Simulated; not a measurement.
# The vacancy V_P in BP (F-43m) at charge +3, part 2 of 2

Aim: the structure, spin and electronic states of V_P in BP (F-43m) with charge +3. The model is a cell of 64 host atoms with 1 P taken out.

Plane-wave PAW DFT, r2SCAN; relaxation and single points of a defect supercell at fixed charge in a uniform background.

So far: The structure; Relaxing the atoms, r2SCAN.

## 3. Levels and charges at this geometry

Level of this step: plane-wave PAW DFT, r2SCAN; single point of a charged defect supercell on the structure relaxed with r2SCAN; PAW set soft_1.

Defect states can disperse in a cell of this size, so the energy is taken again at a 2×2×2 shifted mesh, on the relaxed structure. This run also reports how far each state near the gap is spread, and the spin density at the nuclei.

The sampling is now a 2×2×2 shifted mesh.

Contents of qp3_M2.point/input.yaml:

```yaml
crystal:
  checkpoint: "../qp3_M2.relax.run"
  host: checkpoint
total_charge: 3
basis:
  ecutwfc: 500
  xc_grid: 2
hamiltonian:
  xc: r2scan
  pseudopotentials: { kind: paw, paw: { folder: soft_1 } }
kpoints:
  mp_grid: { grid: [2, 2, 2], shift: [0.5, 0.5, 0.5] }
magnetization:
  spin_polarized: true
  initial_magnetization: 2
  spin_locking: { lock_magnetization: hard }
scf:
  occupations: { method: fermi_dirac, width: 0.01 }
  max_iter: 60
output:
  forces: true
  eigenvalues: true
  charged_corrections:
    epsilon: 9.31
    static_epsilon: 9.42
    defect_position: [0.375, 0.375, 0.625]
  eigenstates: { localisation: true }
  populations: true
  efg: {}
checkpoint:
  read: "../qp3_M2.relax.run"
  write: "../qp3_M2.point.run"
  compress: false
  write_wavefunctions: false
  write_every: 100000
```

On the command line:

```sh
$ dft run input.yaml --threads 4 --pin off --max-ram 7536MiB --backend cpu --events-out ev --progress --plain --runs-dir out
```

Numbers of over 12 decimals in the logs are rounded to 6 here.

The program printed:

```text
[...]
crystal.checkpoint: the structure is that of <dir>, a `relax` run, at its step 11: its result, under r2scan at a charge of 3 e; 63 atoms read, 0 with a starting moment; crystal.structure_sha256 for this input is
[...]
Crystal: 63 atoms, lattice volume = 746.819 Å³
Basis set: ecut = 500 eV, 18949 PW (Γ), exchange–correlation on 144×144×144 points (8 copies of the dense FFT grid, shifted against one another)
Bands: 188, of which v1, the nominal top of the filled ones, is band 124 counted from 1 (123 counted from 0)
Symmetry: 1 space group operations
[...]
k-points: 4 of 8 (time reversal used)
[...]
Stability of the state it starts from, as read at its close in the collinear treatment: not read, because the mixer in use, unlike msr1, does not test its closes by its own steps (another_mixer); its run was given moments
Starting moments: Σ|m| = 2 μB on 63 of 63 sites; this step starts from the density that it was given
[...]
SCF iter   1: F=—  HF=-28595.599380 eV  |F-HF|=—  |Δ(HF+E_count)|=         —  Δρ=1.76e-3 (↑1.76e-3 ↓1.33e-3)  dr2=7.47e-2  dr2_τ=2.70e-4  dr2_m=4.25e-3  M=2.000 μB ∫|m|=2.128 μB  β_m=1.20  ethr=3.01e-5  ⟨swp⟩=5.8  Hψ=11631  notcnv=0  defer=1
[...]
spin=Collinear: Kerker preconditioning applied to the charge; magnetization (m = ρ↑ − ρ↓) channel mixes plain (no charge-response kernel on spin).
SCF iter   2: F=—  HF=-28595.621598 eV  |F-HF|=—  |Δ(HF+E_count)|=   2.22e-2  Δρ=1.26e-3 (↑1.26e-3 ↓9.83e-4)  dr2=5.98e-2  dr2_τ=6.47e-5  dr2_m=5.48e-4  M=2.000 μB ∫|m|=2.104 μB  β_m=1.20  ethr=3.01e-5  ⟨swp⟩=3.6  Hψ=3135  notcnv=0  κ⁻¹=1.0e0(r=1)
[...]
SCF iter  15: F=-28595.619690 eV  HF=-28595.619690 eV  |F-HF|=7.35e-10  |Δ(HF+E_count)|=   3.18e-9  Δρ=4.26e-7 (↑4.26e-7 ↓3.66e-7)  dr2=5.40e-9  dr2_τ=2.31e-11  dr2_m=1.13e-10  M=2.000 μB ∫|m|=2.099 μB  ethr=8.52e-12  ⟨swp⟩=4.0  Hψ=3668  notcnv=0
SCF 1 converged in 15 iterations: F = -28595.619690 eV  dr2 = 5.40e-9
[...]
this state was not tested for a lower state beside it, because the mixer in use, unlike msr1, does not test its closes by its own steps (another_mixer; see scf.mixing.algorithm and scf.lower_state_search)
SCF converged after 15 iterations
Magnetization: 2.0000 μB (125.0000 up, 123.0000 down)
Absolute magnetization: 2.1003 μB (∫|ρ↑−ρ↓|, with the PAW one-centre terms)
[...]
Per-site moments (μB) at R_I (Å): [(0.00946784, 0.807439), (0.014919, 0.805010), (0.014868, 0.805320), [... 60 left out ...]
Free energy (F): -28595.619690 eV
[...]
Internal energy: -28595.614694 eV  (E = F + TS)
E sigma→0 (E₀):  -28595.617192 eV
Entropy (-TS):   -0.004996 eV (-0.079 meV/atom)
Fermi energy:    8.310778 (↑ 8.923420, ↓ 8.283133) eV
[...]
--- Forces (eV/Å), atoms counted from 1 ---
  atom   1  B      0.03064778    -0.04668695     0.02973713
  atom   2  B      0.04847767    -0.03531526    -0.06139982
  [... 9 atoms left out ...]
  atom  12  B      0.24721533     0.08738333    -0.10801642
  [... 2 atoms left out ...]
  atom  15  P      0.02271339     0.04084508    -0.00086700
  [... 6 atoms left out ...]
  atom  22  P      0.01867406    -0.00408882    -0.04400183
  [... 3 atoms left out ...]
  atom  26  B      0.01693144     0.08491544    -0.06502591
  [... 1 atom left out ...]
  atom  28  P      0.00260604    -0.03559324    -0.01530631
  [... 1 atom left out ...]
  atom  30  P     -0.06440884    -0.01105847     0.00741476
  [... 6 atoms left out ...]
  atom  37  P      0.00296254    -0.00677942     0.02403356
  [... 3 atoms left out ...]
  atom  41  B      0.03510938     0.09129724     0.00654574
  [... 14 atoms left out ...]
  atom  56  B      0.04103745    -0.01781771    -0.07821440
  [... 3 atoms left out ...]
  atom  60  P     -0.09059224     0.09950761     0.02731395
  [... 3 atoms left out ...]
  max |Σ_I F_I| component: 3.18e-3 eV/Å
--- PAW observables at the nuclei: V_zz in 10²¹ V/m², potentials from the cell's mean, atoms counted from 1 ---
  [... 22 lines on atoms farther from the defect left out ...]
  atom  12  B  V_zz =    +3.373283   η = 0.0368   by run symmetry: allowed
            electrostatic potential = -324.692927 V   contact ρ = 486.280120 e/Å³   contact ρ_s (e/Å³): all electrons +0.160387, valence +0.234929
  [... 4 lines on atoms farther from the defect left out ...]
  atom  15  P  V_zz =    +1.009011   η = 0.5001   by run symmetry: allowed
[...]
atom  22  P  V_zz =    +0.976752   η = 0.5147   by run symmetry: allowed
[...]
atom  26  B  V_zz =    +3.168453   η = 0.0164   by run symmetry: allowed
[...]
atom  28  P  V_zz =    +1.371766   η = 0.4667   by run symmetry: allowed
[...]
atom  30  P  V_zz =    +1.505643   η = 0.6069   by run symmetry: allowed
[...]
atom  37  P  V_zz =    +1.177283   η = 0.4018   by run symmetry: allowed
[...]
atom  41  B  V_zz =    +3.136794   η = 0.0198   by run symmetry: allowed
[...]
atom  56  B  V_zz =    +3.123137   η = 0.0159   by run symmetry: allowed
[...]
atom  60  P  V_zz =    +0.873462   η = 0.7941   by run symmetry: allowed
[...]
--- Charged-cell corrections in eV (Makov–Payne, q = +3.000 e, ε = 9.310 of the electrons, 9.420 with the ions) ---
[...]
E_corr1          = +2.176612  (monopole, q²α_M/2εL)
  F Makov-Payne    = n/a  (the rows are of the electrons' constant alone; dft place-levels tells what screens the charge)
[...]
--- Band table (eV; the first three rows and the last of 8) ---
[...]
[... further k-points left out ...]
--- Löwdin populations: 63 sites ---
  site symbol       q [e]    m [muB]
     0      B      3.5929     0.0152
     1      B      3.5779     0.0259
  [... 9 atoms left out ...]
    11      B      3.3410     0.1980
  [... 2 atoms left out ...]
    14      P      4.2527     0.0015
  [... 6 atoms left out ...]
    21      P      4.2529     0.0007
  [... 3 atoms left out ...]
    25      B      3.3621     0.2644
  [... 1 atom left out ...]
    27      P      4.2526    -0.0032
  [... 1 atom left out ...]
    29      P      4.2533    -0.0032
  [... 6 atoms left out ...]
    36      P      4.2528    -0.0050
  [... 3 atoms left out ...]
    40      B      3.3621     0.2593
  [... 14 atoms left out ...]
    55      B      3.3623     0.2593
  [... 3 atoms left out ...]
    59      P      4.2526     0.0010
  [... 3 atoms left out ...]
  spilling = 0.008426 (of n_electrons = 248.000000)
```

The job ended after 3.7 min (4 threads of Arm Neoverse V1, shared host; peak memory 4 GiB).

Under r2SCAN at a 2×2×2 shifted mesh the largest force component on this structure is 0.25 eV/Å, so it isn't at rest in these settings.

From eigenstates.tsv, first k-point; energies on the run's zero. The participation number counts the atoms that a state is spread over, of 63; bands count from 0.

| spin | band | energy (eV) | occupation | participation | largest share on | share |
| --- | --- | --- | --- | --- | --- | --- |
| down | 117 | 7.311 | 1.00 | 49.5 | B59 | 0.04 |
| down | 118 | 7.313 | 1.00 | 51.6 | B19 | 0.04 |
| down | 119 | 7.545 | 1.00 | 43.8 | P55 | 0.06 |
| down | 120 | 7.614 | 1.00 | 42.9 | B34 | 0.06 |
| down | 121 | 7.730 | 1.00 | 53.8 | B50 | 0.03 |
| down | 122 | 8.248 | 0.97 | 58.3 | B9 | 0.03 |
| down | 123 | 8.379 | 0.00 | 57.8 | B58 | 0.03 |
| down | 124 | 8.921 | 0.00 | 12.8 | B56 | 0.15 |
| down | 125 | 10.055 | 0.00 | 5.7 | B12 | 0.40 |
| down | 126 | 10.612 | 0.00 | 8.2 | B56 | 0.25 |
| down | 127 | 10.628 | 0.00 | 8.2 | B26 | 0.31 |
| up | 119 | 7.503 | 1.00 | 42.5 | P55 | 0.06 |
| up | 120 | 7.544 | 1.00 | 42.2 | P55 | 0.06 |
| up | 121 | 7.681 | 1.00 | 53.5 | B50 | 0.03 |
| up | 122 | 8.196 | 1.00 | 57.2 | B9 | 0.03 |
| up | 123 | 8.268 | 1.00 | 53.6 | B26 | 0.05 |
| up | 124 | 8.301 | 1.00 | 15.6 | B56 | 0.14 |
| up | 125 | 9.617 | 0.00 | 4.9 | B12 | 0.44 |
| up | 126 | 10.034 | 0.00 | 7.5 | B26 | 0.33 |
| up | 127 | 10.035 | 0.00 | 7.4 | B41 | 0.25 |
| up | 128 | 10.945 | 0.00 | 59.5 | P38 | 0.02 |
| up | 129 | 10.968 | 0.00 | 59.7 | P5 | 0.02 |

Löwdin populations of the atoms near the centre, and their excess over far atoms of the same element, which can also hold differences between inequivalent host sites (the log counts sites from 0):

| atom | distance from the centre (Å) | electrons | excess |
| --- | --- | --- | --- |
| B56 | 2.22 | 3.362 | -0.221 |
| B41 | 2.23 | 3.362 | -0.221 |
| B26 | 2.23 | 3.362 | -0.221 |
| B12 | 2.31 | 3.341 | -0.242 |
| P22 | 3.20 | 4.253 | -0.007 |
| P15 | 3.21 | 4.253 | -0.007 |
| P37 | 3.21 | 4.253 | -0.007 |
| P30 | 3.21 | 4.253 | -0.007 |

The largest moments in the atoms' spheres: B26 0.09, B56 0.09, B41 0.08, B12 0.06, B49 0.02, B32 0.02 μB.

Isotropic hyperfine couplings from the contact spin densities (Fermi contact term with core polarisation, no dipolar part), the largest:

| atom | isotope | distance from the centre (Å) | contact spin density (e/Å³) | A (MHz) |
| --- | --- | --- | --- | --- |
| B26 | 11B | 2.23 | 0.217 | 23.0 |
| P23 | 31P | 6.41 | 0.171 | 23.0 |
| P63 | 31P | 6.41 | 0.162 | 21.8 |
| P39 | 31P | 6.41 | 0.161 | 21.6 |
| B41 | 11B | 2.23 | 0.195 | 20.7 |
| B56 | 11B | 2.22 | 0.191 | 20.3 |
| B12 | 11B | 2.31 | 0.160 | 17.0 |
| P37 | 31P | 3.21 | -0.0598 | -8.0 |
| P44 | 31P | 3.21 | -0.0591 | -7.9 |
| P22 | 31P | 3.20 | -0.0569 | -7.6 |

From the caveats of place-levels on the r2SCAN run of this state at a 2×2×2 shifted mesh, each cut to its opening words:

- charge +3 (2 μB): it parts from the run at its places by a charge that spreads by about 2.2 Å along one vector (1.6 Å or more is wide), by its potential at epsilon 9.31, taken [...]
- charge +3 (2 μB): the host's ions (past the first shell or, of a walk that freed a part, those that it held) aren't shown at rest: they stand up to 0.034 Å off their sites, 1.37 [...]
- charge +3 (2 μB): its moments are held at its close (magnetization.spin_locking), by a field of 0.028 eV a Bohr magneton, and its energy and levels are of the state that this [...]
- charge +3 (2 μB): flagged: stability check not made

## 4. Summary of results

| Property | Result |
| --- | --- |
| charge | +3 |
| total moment | 2.00 μB, locked in the input |
| energy over the lowest state of this charge, uncorrected | 0.26 eV |
| energy gained in the first finished relaxation of this state as set up | 2.36 eV, from the randomly displaced start |
| largest displacement from the ideal sites | 0.34 Å |
| atoms nearest to the centre | B 2.22, B 2.23, B 2.23, B 2.31, P 3.20, P 3.21, P 3.21, P 3.21, P 3.21, P 3.21, P 3.21, P 3.21, P 3.21, P 3.22 Å |
| states at the filling edge | filled in part |

At charge +3 the cell relaxes by 2.36 eV from its start (a figure that depends in part on that start) in its first finished relaxation; after the last one (r2SCAN) atoms stand up to 0.34 Å from the ideal sites. place-levels (r2SCAN) holds charge +3 at 0 μB (lowest) and 2 μB (0.03 eV over the lowest), and puts (+3/+2) at -0.09 eV (with band filling) (no change of the lowest state) above the valence top, with a gap of 1.37 eV. Another run of this charge, with another spin or start, lies 0.26 eV lower under r2SCAN at a 2×2×2 shifted mesh, so this is not the ground state. The energy fell by 2.358 eV from the randomly displaced start; against the sites as typed, B12 ends farthest off, by 0.34 Å, once the mean shift is taken out. Under r2SCAN at a 2×2×2 shifted mesh, some levels at the filling edge are filled in part, under a smearing of 0.01 eV. Under r2SCAN the spin or a carrier reads as spread out; as far as it is, those hyperfine couplings shrink as the cell grows and aren't those of a centre alone. What this leaves open: r2SCAN makes the gap too small and tends to spread out bound carriers; force components of up to 0.25 eV/Å remain in a run at the final settings.

[Logs are printed without paths, hosts, clocks, repeated set-up lines and the standing remarks that a program may print on its own settings, such as how far it seeks lower states.]

[Hosts, paths, dates, database ids (printed as entryN), source tags and the programs' standing remarks are cut or masked in the printed files.]

[A defect's name tells the site on which it was built; relaxed atoms can leave that site.]

[For some hosts the program warned that the k-mesh of the response run may be too coarse for force constants and the static dielectric constant; such warnings are not shown here.]
